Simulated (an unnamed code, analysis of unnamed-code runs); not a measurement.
# The self-interstitial P_i (6-fold void) in BP (F-43m) at charge −1, part 2 of 2

Wanted: the geometry of P_i (6-fold void) at charge −1 in BP (F-43m), and the states that it brings. We take a cell of 54 host atoms with 1 P put in.

unnamed code; plane-wave PAW DFT, PBE; relaxation and single points of a defect supercell at fixed charge in a uniform background.

So far. Step 2 (Relaxing the atoms, PBE): Among the atoms that came to bonding distance: P50–P8 2.41 Å (from 3.22).

**3. Single point on the relaxed structure**

Level of this step: plane-wave PAW DFT, PBE; single point of a charged defect supercell on the structure relaxed with PBE; PAW set soft_1 (unnamed code).

The relaxed structure is kept and the sampling changed to a 2×2×2 shifted mesh. This run also reports how far each state near the gap is spread.

The sampling is now a 2×2×2 shifted mesh.

Input file qm1.point/input.yaml:

```yaml
crystal:
  checkpoint: "../qm1.relax_smeared.run"
  host: checkpoint
total_charge: -1
basis:
  ecutwfc: 420
  xc_grid: 2
hamiltonian:
  xc: pbe
  pseudopotentials: { kind: paw, paw: { folder: soft_1 } }
kpoints:
  mp_grid: { grid: [2, 2, 2], shift: [0.5, 0.5, 0.5] }
scf:
  occupations: { method: fermi_dirac, width: 0.01 }
  max_iter: 100
output:
  forces: true
  eigenvalues: true
  charged_corrections:
    epsilon: 9.31
    static_epsilon: 9.42
    defect_position: [0.791667, 0.125, 0.291667]
  eigenstates: { localisation: true }
  populations: true
  band_densities: [{ bands: [v1, v1] }, { bands: [c1, c1] }]
  write_density: true
  write_potential: true
  volumetric_format: npy
  elf: true
checkpoint:
  read: "../qm1.relax_smeared.run"
  write: "../qm1.point.run"
  compress: false
  write_wavefunctions: false
  write_every: 100000
```

On the command line:

```
> dft run input.yaml --threads 4 --pin off --max-ram 7536MiB --backend cpu --events-out ev --progress --plain --runs-dir out
```

Numbers of over 12 decimals in the logs are rounded to 6 here.

The log of the run:

```text
[...]
Warning: the atoms were moved onto the symmetric positions of the space group found under crystal.symmetry.tolerance 1.0e-5 (fractional; [...]
Warning: crystal.symmetry: narrowed to the stabiliser of the k-point mesh — unitary ops 2 → 1; [...]
Warning: checkpoint.read: the run can stay near the saved state's solution: 51 site(s) moved relative to the saved geometry (max |Δs| = 8.630e-6 fractional); [...]
crystal.checkpoint: the structure is that of <dir>, a `relax` run, at its step 14: its result, under pbe at a charge of -1 e; 55 atoms read, 0 with a starting moment; crystal.structure_sha256 for this input is
[...]
Crystal: 55 atoms, lattice volume = 635.029 Å³
Basis set: ecut = 420 eV, 12339 PW (Γ), exchange–correlation on 144×144×144 points (8 copies of the dense FFT grid, shifted against one another)
Bands: 166, of which v1, the nominal top of the filled ones, is band 111 counted from 1 (110 counted from 0)
Symmetry: 1 space group operations
k-points: 4 of 8 (time reversal used)
[...]
iter 1 solved again at ethr=1.92e-4 eV; its pass at ethr=3.10e-3 eV (dr2=4.25e-1 eV) is discarded
[...]
SCF iter   7: F=-25373.955918 eV  HF=-25373.955918 eV  |F-HF|=3.10e-8  |Δ(HF+E_count)|=   8.52e-7  Δρ=2.48e-6  dr2=5.06e-8  ethr=4.50e-11  ⟨swp⟩=15.8  Hψ=5089  notcnv=0
SCF 1 converged in 7 iterations: F = -25373.955918 eV  dr2 = 5.06e-8
[...]
SCF converged after 7 iterations
Free energy (F): -25373.955918 eV
[...]
Internal energy: -25373.955918 eV  (E = F + TS)
E sigma→0 (E₀):  -25373.955918 eV
Fermi energy:    10.542607 eV
[...]
--- Forces (eV/Å), atoms counted from 1 ---
  atom   1  B     -0.24992712    -0.21791726    -0.08207980
  atom   2  P     -0.01300076    -0.08795952    -0.01904552
  atom   3  B      0.27482870     0.20029754    -0.02936983
  [... 3 atoms left out ...]
  atom   7  B      0.04644019    -0.06957285     0.14204408
  [... 12 atoms left out ...]
  atom  20  P      0.13447992    -0.42886781    -0.24216097
  [... 17 atoms left out ...]
  atom  38  P      0.03393903     0.19893022     0.27514226
  atom  39  B     -0.24253008     0.00359278    -0.27095325
  [... 2 atoms left out ...]
  atom  42  P     -0.10243782    -0.10176645     0.09498019
  atom  43  B      0.02927959    -0.12216021     0.04967167
  [... 1 atom left out ...]
  atom  45  B      0.17297136    -0.02576924     0.09158615
  [... 4 atoms left out ...]
  atom  50  P      0.27983641    -0.19629311     0.04141826
  [... 4 atoms left out ...]
  atom  55  P     -0.35416779     0.21096021     0.06559221
  max |Σ_I F_I| component: 3.01e-5 eV/Å
--- Charged-cell corrections in eV (Makov–Payne, q = -1.000 e, ε = 9.310 of the electrons, 9.420 with the ions) ---
[...]
E_corr1          = +0.259865  (monopole, q²α_M/2εL)
  F Makov-Payne    = n/a  (the rows are of the electrons' constant alone; dft place-levels tells what screens the charge)
[...]
--- Band table (eV) ---
[...]
[... further k-points left out ...]
--- Löwdin populations: 55 sites ---
  site symbol       q [e]
     0      B      3.6561
     1      P      4.3132
     2      B      3.6554
  [... 3 atoms left out ...]
     6      B      3.6408
  [... 12 atoms left out ...]
    19      P      4.2605
  [... 17 atoms left out ...]
    37      P      4.2607
    38      B      3.6989
  [... 2 atoms left out ...]
    41      P      4.3321
    42      B      3.6417
  [... 1 atom left out ...]
    44      B      3.6466
  [... 4 atoms left out ...]
    49      P      4.6710
  [... 4 atoms left out ...]
    54      P      4.6637
  spilling = 0.009150 (of n_electrons = 222.000000)
--- Band densities, each state counted as filled ---
  window                                       electrons  max residual (eV)  cut levels
  bands: [v1, v1]                               2.000000             2.5e-9           0
  bands: [c1, c1]                               2.000000             2.5e-4           0
```

Wall time 53 s (4 threads of Arm Neoverse N1, shared host); peak memory 2.1 GiB.

Under PBE at a 2×2×2 shifted mesh the largest force component on this structure is 0.43 eV/Å, so it isn't at rest in these settings.

From eigenstates.tsv, first k-point; energies on the run's zero. The participation number counts the atoms that a state is spread over, of 55; bands count from 0.

```csv
spin,band,energy (eV),occupation,participation,largest share on,share
both,105,8.366,2.00,51.7,B39,0.03
both,106,8.720,2.00,19.8,P50,0.16
both,107,8.975,2.00,31.7,P55,0.11
both,108,9.183,2.00,51.3,B27,0.04
both,109,9.378,2.00,18.1,P55,0.19
both,110,9.755,2.00,11.6,P50,0.24
both,111,10.904,0.00,50.6,P50,0.04
both,112,11.071,0.00,51.5,P30,0.03
both,113,11.130,0.00,51.4,P30,0.03
both,114,11.289,0.00,50.8,P2,0.03
both,115,11.361,0.00,45.2,P24,0.04
```

Under PBE at the first k-point of a 2×2×2 shifted mesh, the highest filled state is spread over 12 of 55 atoms, and the lowest empty one, 1.15 eV above it, is spread over 51 of 55 atoms.

Löwdin populations of the atoms near the centre, and their excess over far atoms of the same element, which can also hold differences between inequivalent host sites (the log counts sites from 0):

```csv
atom,distance from the centre (Å),electrons,excess
P55,0.79,4.664,0.359
B3,1.90,3.655,0.008
B39,1.96,3.699,0.051
B45,1.97,3.647,-0.001
P20,1.97,4.261,-0.044
P38,1.99,4.261,-0.044
P50,2.77,4.671,0.366
P42,2.88,4.332,0.028
```

Smooth density of the highest filled band in the ab plane at fractional z = 0.292, through the centre, with atoms of P and B within 0.45 Å of it.

Ten steps, logarithmic in the rise over the least value, from '0' (0.01 × 1e-2 Å⁻³) to '9' (4.67 × 1e-2 Å⁻³), each cell a mean:
```
888875468862233334676668988
555676356764222234554347876
776455433444211124433135666
898743554122211123321014566
799863455300111133321002566
789874255410111024431002467
766664356420122113442023467
776443356432333311454135666
578775555533344331244326787
568887555433333233123434677
546776344322121133212343456
323332577421011233211234544
421114788630001222211123455
542114799742111112111222345
553224689755432122123333344
543223566678763234444444556
642211333689885345554444466
543210012578875354322233345
332211012345543665223224554
421111112222225786246643566
531012211221125787357875456
642002442232235787567877777
875422565333334567777779999
987753578633343345787779999
```
Columns run along a (9.6 Å), rows up along b (9.6 Å). Atoms in or near the plane, at fractional coordinates: P at (0.25, 0.25), P at (0.25, 0.58), B at (0.00, 0.34), P at (0.24, 0.92), B at (0.01, 0.64), P at (0.57, 0.26), B at (0.33, 0.00), P at (0.58, 0.59), B at (0.33, 0.34), P at (0.58, 0.92), B at (0.33, 0.67), P at (0.91, 0.26), P at (0.91, 0.58), B at (0.66, 0.34) and more.

Smooth density of the lowest empty band in the ab plane at fractional z = 0.292, through the centre, with atoms of P and B within 0.45 Å of it.

Ten steps, logarithmic in the rise over the least value, from '0' (0.04 × 1e-2 Å⁻³) to '9' (1.47 × 1e-2 Å⁻³), each cell a mean:
```
876666644566667765677446777
554466542355566664455446764
454578644456677644334335664
677667765556677754444333555
688766656666666655655432345
677765556776655556776542245
666655445776655456787654345
665445444676555555677766555
766544444565456665555566677
777654444455566666444455577
766544554444578765445677557
654322443334467765445677646
764200343223345565556677646
886422455422333456766776546
898654566653355556677777645
788766666764356765556787644
666667776665356775555677644
444466776555445665455677544
333467766433445544356678765
433457655543345664367767776
644455556665444565368875677
875544446876555566657885688
987555556898766667876665789
997666555788777656887535789
```
Columns run along a (9.6 Å), rows up along b (9.6 Å). Atoms in or near the plane, at fractional coordinates: P at (0.25, 0.25), P at (0.25, 0.58), B at (0.00, 0.34), P at (0.24, 0.92), B at (0.01, 0.64), P at (0.57, 0.26), B at (0.33, 0.00), P at (0.58, 0.59), B at (0.33, 0.34), P at (0.58, 0.92), B at (0.33, 0.67), P at (0.91, 0.26), P at (0.91, 0.58), B at (0.66, 0.34) and more.

ELF in the ab plane at fractional z = 0.292, through the centre, with atoms of P and B within 0.45 Å of it. It is the smooth field of the valence electrons, not physical close to the nuclei.

Ten even steps from '0' (0.04) to '9' (0.94), each cell a mean:
```
469995799648996799768864576
335882179867994169865566775
532463137754675126752124676
654246888631146788741001466
765314899730014899851001478
975312689852112589863101479
875323564456545664456434567
246555885148977885138876885
426886799659995699658996798
857995279867983169867994279
866786126754675137754675127
642356667741146888631146777
841014899841014899841014899
863102689863113688853113688
356534665456545664356645764
238876885148977896248986897
758996799659984699658994599
867994169867982069756883038
643675126754564236632354236
731146788741147887533334799
851014899840015998545665689
763102689862013677666447767
357544664355445653488303885
469976885138877885479810587
```
Columns run along a (9.6 Å), rows up along b (9.6 Å). Atoms in or near the plane, at fractional coordinates: P at (0.25, 0.25), P at (0.25, 0.58), B at (0.00, 0.34), P at (0.24, 0.92), B at (0.01, 0.64), P at (0.57, 0.26), B at (0.33, 0.00), P at (0.58, 0.59), B at (0.33, 0.34), P at (0.58, 0.92), B at (0.33, 0.67), P at (0.91, 0.26), P at (0.91, 0.58), B at (0.66, 0.34) and more.

From the caveats of place-levels on the PBE run of this state at a 2×2×2 shifted mesh, each cut to its opening words:

- charge −1: how wide its charge is, is not read beside other atoms or cores, and a band state would take no correction
- charge −1: its alignment with the host at atomic sites is doubtful: the mean over the far sites moves by +0.0827 eV from their farther parts to their nearer, more than [...]
- charge −1: the host's ions (past the first shell or, of a walk that freed a part, those that it held) aren't shown at rest: they stand up to 0.281 Å off their sites, [...]

**4. Summary of results**

```yaml
charge: −1
total_moment: none, the run has no spin polarisation
energy_gained_in_the_first_finished_relaxation_of_this_state_as_set_up: 6.68 eV, from the start as set up
largest_displacement_from_the_places_given_at_the_start: 1.04 Å
neighbours_of_p55: B 1.84, B 1.89, P 2.01, P 2.41, P 2.49, B 2.61 Å
highest_filled_state_at_the_first_k_point: spread over 12 of 55 atoms
lowest_empty_state_at_the_first_k_point: 1.15 eV above it, spread over 51 of 55 atoms
```

At charge −1 the cell relaxes by 6.68 eV from its start (a figure that depends in part on that start) in its first finished relaxation; after the last one (PBE) atoms stand up to 1.04 Å from the places given at the start; at the first k-point the highest filled state is spread over 12 of 55 atoms and the lowest empty one lies 1.15 eV above it. place-levels (PBE) holds charge −1 at 0 μB, and puts (0/−1) at 0.69 eV above the valence top, with a gap of 1.25 eV. The energy fell by 6.676 eV from the randomly displaced start; against the sites as typed, P50 ends farthest off, by 1.04 Å, once the mean shift is taken out. P55 ends 0.79 Å from where it was put, so the defect's name tells the start alone. Against a neutral run at the same places, place-levels reads the difference in charge as wide (1.57 Å where it is widest against the cell, wide from 1.36 Å); the carrier so read can be that of either run. What this leaves open: PBE makes the gap too small and tends to spread out bound carriers; force components of up to 0.43 eV/Å remain in a run at the final settings.

[Logs are printed without paths, hosts, clocks, repeated set-up lines and the standing remarks that a program may print on its own settings, such as how far it seeks lower states.]

[Hosts, paths, dates, database ids (printed as entryN), source tags and the programs' standing remarks are cut or masked in the printed files.]

[A defect's name tells the site on which it was built; relaxed atoms can leave that site.]

[For some hosts the program warned that the k-mesh of the response run may be too coarse for force constants and the static dielectric constant; such warnings are not shown here.]
